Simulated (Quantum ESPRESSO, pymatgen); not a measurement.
# BaZrO3: is the PBE cell converged?, part 2 of 2

A determination of BaZrO3 (Journal of Solid State Chemistry 175 170 2003; from the Crystallography Open Database) has the symmetry Pm-3m by its coordinates and, in the standard setting, a = 4.1913 Å; the temperature isn't stated. No second independent entry passed a screen for date, conditions and known doubts. An edge of 4.192 Å at 300 K is reported in arxiv:cond-mat/0602127. The calculations give a static lattice, without the thermal and zero-point expansion that the measured cell holds, so a cell somewhat smaller than measured can be the better one. Before PBE is judged against this, how far do numerical settings move its result?

Plane-wave DFT relaxations.

So far. Step 3 (PBE, k-mesh 3×3×3): PBE, k-mesh 3×3×3: volume error +3.0 %, against +2.9 % for PBE; the edges move by 0.04 % at most. Step 4 (PBE, cutoff 735 eV): PBE, cutoff 735 eV: volume error +2.8 %, against +2.9 % for PBE; the edges move by 0.01 % at most.

## Step 5: PBE, k-mesh 4×4×4

Level of this step: DFT, PBE, plane waves, GBRV 1.5 ultrasoft potentials, scalar-relativistic, no spin, cell and ions relaxed at zero pressure, no thermal or zero-point expansion (Quantum ESPRESSO).

This run takes the base input with another k-mesh, to see whether the cell has converged in Brillouin-zone sampling.

pw.in

```
&control
  calculation = 'vc-relax'
  pseudo_dir = './'
  outdir = './tmp'
  disk_io = 'none'
  tstress = .true.
  tprnfor = .true.
  forc_conv_thr = 3.89e-04
  etot_conv_thr = 1.0e-4
  nstep = 60
/
&system
  ibrav = 0
  nat = 5
  ntyp = 3
  ecutwfc = 40
  ecutrho = 240
  occupations = 'smearing'
  smearing = 'fd'
  degauss = 0.00367
/
&electrons
  conv_thr = 2.5e-08
  mixing_beta = 0.4
  electron_maxstep = 120
/
&ions
/
&cell
  press_conv_thr = 0.15
/
ATOMIC_SPECIES
  Ba 137.327 ba_pbe_v1.uspp.F.UPF
  Zr 91.224 zr_pbe_v1.uspp.F.UPF
  O 15.999 o_pbe_v1.2.uspp.F.UPF
CELL_PARAMETERS angstrom
  4.19134000 0.00000000 0.00000000
  0.00000000 4.19134000 0.00000000
  0.00000000 0.00000000 4.19134000
ATOMIC_POSITIONS crystal
  Ba 0.00000000 0.00000000 0.00000000
  Zr 0.50000000 0.50000000 0.50000000
  O 0.00000000 0.50000000 0.50000000
  O 0.50000000 0.00000000 0.50000000
  O 0.50000000 0.50000000 0.00000000
K_POINTS automatic
  4 4 4 0 0 0
```

The run is started by

```sh
OMP_NUM_THREADS=1 mpirun -n 8 pw.x -nk 8 -in pw.in > pw.x.log
```

The log of the run:

```text
[banner, memory and clock lines left out]
Program PWSCF v.7.5 starts

          URL

     Message from routine setup:
     using ibrav=0 with symmetry is DISCOURAGED, use correct ibrav instead

     G-vector sticks info

     bravais-lattice index     =            0
     lattice parameter (alat)  =       7.9205  a.u.
     unit-cell volume          =     496.8843 (a.u.)^3
     number of atoms/cell      =            5
[...]
Computing stress (Cartesian axis) and pressure

     negative rho (up, down):  1.524E-01 0.000E+00
          total   stress  (Ry/bohr**3)                   (kbar)     P=        0.44
[...]
0.00000000   0.00000298   0.00000000            0.00        0.44        0.00
   0.00000000   0.00000000   0.00000298            0.00        0.00        0.44

     Message from routine punch:
     Nothing written, as per user request (disk_io='none')

     [... timings left out ...]
[key lines of the parts left out:]
!    total energy              =    -267.09995716 Ry
the Fermi energy is    11.1261 ev
convergence has been achieved in  12 iterations
```

The job ended after 23 s (8 MPI ranks of AMD EPYC 7R13 (Zen 3), shared host; peak memory 0.83 GiB; 3.1 min of CPU time).

Conventional cell: a = 4.2310 Å (+0.95 %); volume 15.148 Å³ an atom.

PBE, k-mesh 4×4×4: volume error +2.9 %, against +2.9 % for PBE; the edges move by 0.00 % at most.

## Step 6: PBE, k-mesh 8×8×8

This run takes the base input with another k-mesh, to see whether the cell has converged in Brillouin-zone sampling.

Changes to pw.in since step 5:

```diff
@@ -46,2 +46,2 @@
 K_POINTS automatic
-  4 4 4 0 0 0
+  8 8 8 0 0 0
```

The log of the run:

```text
[banner, memory and clock lines left out]
Program PWSCF v.7.5 starts

          URL

     Message from routine setup:
     using ibrav=0 with symmetry is DISCOURAGED, use correct ibrav instead

     G-vector sticks info

     bravais-lattice index     =            0
     lattice parameter (alat)  =       7.9205  a.u.
     unit-cell volume          =     496.8843 (a.u.)^3
     number of atoms/cell      =            5
[...]
Computing stress (Cartesian axis) and pressure

     negative rho (up, down):  1.524E-01 0.000E+00
          total   stress  (Ry/bohr**3)                   (kbar)     P=        0.40
[...]
0.00000000   0.00000275   0.00000000            0.00        0.40        0.00
   0.00000000   0.00000000   0.00000275            0.00        0.00        0.40

     Message from routine punch:
     Nothing written, as per user request (disk_io='none')

     [... timings left out ...]
[key lines of the parts left out:]
!    total energy              =    -267.10067757 Ry
the Fermi energy is    11.1684 ev
convergence has been achieved in  13 iterations
```

Run time: 37 s. Hardware: 8 MPI ranks; peak memory 0.86 GiB.

Conventional cell: a = 4.2308 Å (+0.94 %); volume 15.146 Å³ an atom.

PBE, k-mesh 8×8×8: volume error +2.9 %, against +2.9 % for PBE; the edges move by 0.00 % at most.

## Step 7: PBE (QE, PseudoDojo)

Quantum ESPRESSO runs PBE again with another set of potentials, PseudoDojo 0.4.1 norm-conserving, and a cutoff of 1143 eV that wasn't tested.

Changes to pw.in since step 6:

```diff
@@ -15,4 +15,4 @@
   ntyp = 3
-  ecutwfc = 40
-  ecutrho = 240
+  ecutwfc = 84
+  ecutrho = 336
   occupations = 'smearing'
@@ -32,5 +32,5 @@
 ATOMIC_SPECIES
-  Ba 137.327 ba_pbe_v1.uspp.F.UPF
-  Zr 91.224 zr_pbe_v1.uspp.F.UPF
-  O 15.999 o_pbe_v1.2.uspp.F.UPF
+  Ba 137.327 Ba.upf
+  Zr 91.224 Zr.upf
+  O 15.999 O.upf
 CELL_PARAMETERS angstrom
@@ -46,2 +46,2 @@
 K_POINTS automatic
-  8 8 8 0 0 0
+  6 6 6 0 0 0
```

The log of the run:

```text
[banner, memory and clock lines left out]
Program PWSCF v.7.5 starts

          URL

     Message from routine setup:
     using ibrav=0 with symmetry is DISCOURAGED, use correct ibrav instead

     G-vector sticks info

     bravais-lattice index     =            0
     lattice parameter (alat)  =       7.9205  a.u.
     unit-cell volume          =     496.8843 (a.u.)^3
     number of atoms/cell      =            5
[...]
Total force =     0.000000     Total SCF correction =     0.000000

     Computing stress (Cartesian axis) and pressure

          total   stress  (Ry/bohr**3)                   (kbar)     P=        0.18
[...]
0.00000000   0.00000121   0.00000000            0.00        0.18        0.00
   0.00000000   0.00000000   0.00000121            0.00        0.00        0.18

     Message from routine punch:
     Nothing written, as per user request (disk_io='none')

     [... timings left out ...]
[key lines of the parts left out:]
!    total energy              =    -257.37250459 Ry
the Fermi energy is    11.1530 ev
convergence has been achieved in  14 iterations
```

Run time: 60 s. Hardware: 8 MPI ranks; peak memory 0.78 GiB; 8 min of CPU time.

Conventional cell: a = 4.2282 Å (+0.88 %); volume 15.118 Å³ an atom.

PBE (QE, PseudoDojo): volume error +2.7 %, against +2.9 % for PBE; the edges move by 0.06 % at most.

## Step 8: All runs together

```
                 run  Δa (%)  ΔV (%)  wall time
                 PBE   +0.94    +2.9       29 s
   PBE, k-mesh 3×3×3   +0.98    +3.0       19 s
  PBE, cutoff 735 eV   +0.93    +2.8       46 s
   PBE, k-mesh 4×4×4   +0.95    +2.9       23 s
   PBE, k-mesh 8×8×8   +0.94    +2.9       37 s
PBE (QE, PseudoDojo)   +0.88    +2.7       60 s
```

Quantum ESPRESSO times are on 8 MPI ranks of AMD EPYC 7R13 (Zen 3), shared host.

## Step 9: Outcome

```
measured volume                  : 14.726 Å³ an atom
PBE, base settings               : 15.146 Å³ an atom (+2.9 %)
range over the runs of the table : +2.7 to +3.0 %
```

Among the runs of the table, settings and potentials move the PBE volume by 0.2 points at most (PBE (QE, PseudoDojo)) and single edges by 0.06 %, against a volume error of +2.9 % in the base run. A denser mesh and a higher cutoff move no edge by more than 0.02 %. With other potentials the volume differs by -0.2 points (PBE (QE, PseudoDojo)); their own cutoffs and meshes weren't tested, so this compares set-ups and not programs. Thermal and zero-point motion add to the measured volume, from a few tenths of a percent in stiff or open networks to a few percent in soft salts, soft metals and crystals of the lightest elements. A static lattice lacks it, so the fair target lies below the measured volume, by an amount that wasn't calculated. The series held 10 more runs that this account leaves out, of which 2 used unsound settings on purpose. Their results may lie outside the ranges given here.

[Logs are printed without paths, hosts, clocks, repeated set-up lines and the standing remarks that a program may print on its own settings, such as how far it seeks lower states.]

[Hosts, paths, dates, database ids (printed as entryN), source tags and the programs' standing remarks are cut or masked in the printed files.]

[Quantum ESPRESSO's closing line is left out.]
